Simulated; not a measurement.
# Direct or indirect: AlAs (F-43m)

```cif
data_structure
_symmetry_space_group_name_H-M 'F-43m'
_symmetry_Int_Tables_number 216
_cell_length_a 5.6608
_cell_length_b 5.6608
_cell_length_c 5.6608
_cell_angle_alpha 90.000
_cell_angle_beta 90.000
_cell_angle_gamma 90.000
_cell_volume 181.40
loop_
_atom_site_label
_atom_site_type_symbol
_atom_site_symmetry_multiplicity
_atom_site_Wyckoff_symbol
_atom_site_fract_x
_atom_site_fract_y
_atom_site_fract_z
_atom_site_occupancy
As1 As 4 c 0.25000 0.25000 0.25000 1
Al1 Al 4 a 0.00000 0.00000 0.00000 1
```

Method: PBE, independent particles, without spin-orbit coupling, line width 0.15 eV (Gaussian). The band structure gives a fundamental gap of 1.44 eV. The spectrum of vertical transitions near the edge:

```tsv
E (eV)	Im ε, E ∥ xyz
0.96	0.00
1.08	0.00
1.20	0.00
1.32	0.00
1.44	0.00
1.56	0.00
1.68	0.00
1.80	0.00
1.92	0.03
2.04	0.16
2.16	0.41
2.28	0.64
2.40	0.83
2.52	1.00
2.64	1.20
2.76	1.55
2.88	2.89
3.00	6.43
3.12	10.32
3.24	11.60
3.36	11.27
```

Task: Is the gap direct or indirect, and about where do vertical transitions set in?

Result: Indirect, by the band path, whose least direct gap is 2.05 eV. The curves fit this: they stay near zero above 1.44 eV and rise only from about 2.1 eV, though a forbidden direct transition would look alike. Lines are broadened by 0.15 eV, which spreads the edge, and phonons, which would give weak absorption from the fundamental gap up, are left out.

Measured cost of the runs behind these results (PBE, AlAs, 2 atoms, k-mesh 7×7×7, cutoff 420 eV), all on 4 threads of Arm Neoverse V2, shared host:

| run | dense mesh | wall time |
| --- | --- | --- |
| SCF and bands | – | 0.77 s |
| SCF and optical response | 10×10×10 | 5.3 s |

[Logs are printed without paths, hosts, clocks, repeated set-up lines and the standing remarks that a program may print on its own settings, such as how far it seeks lower states.]
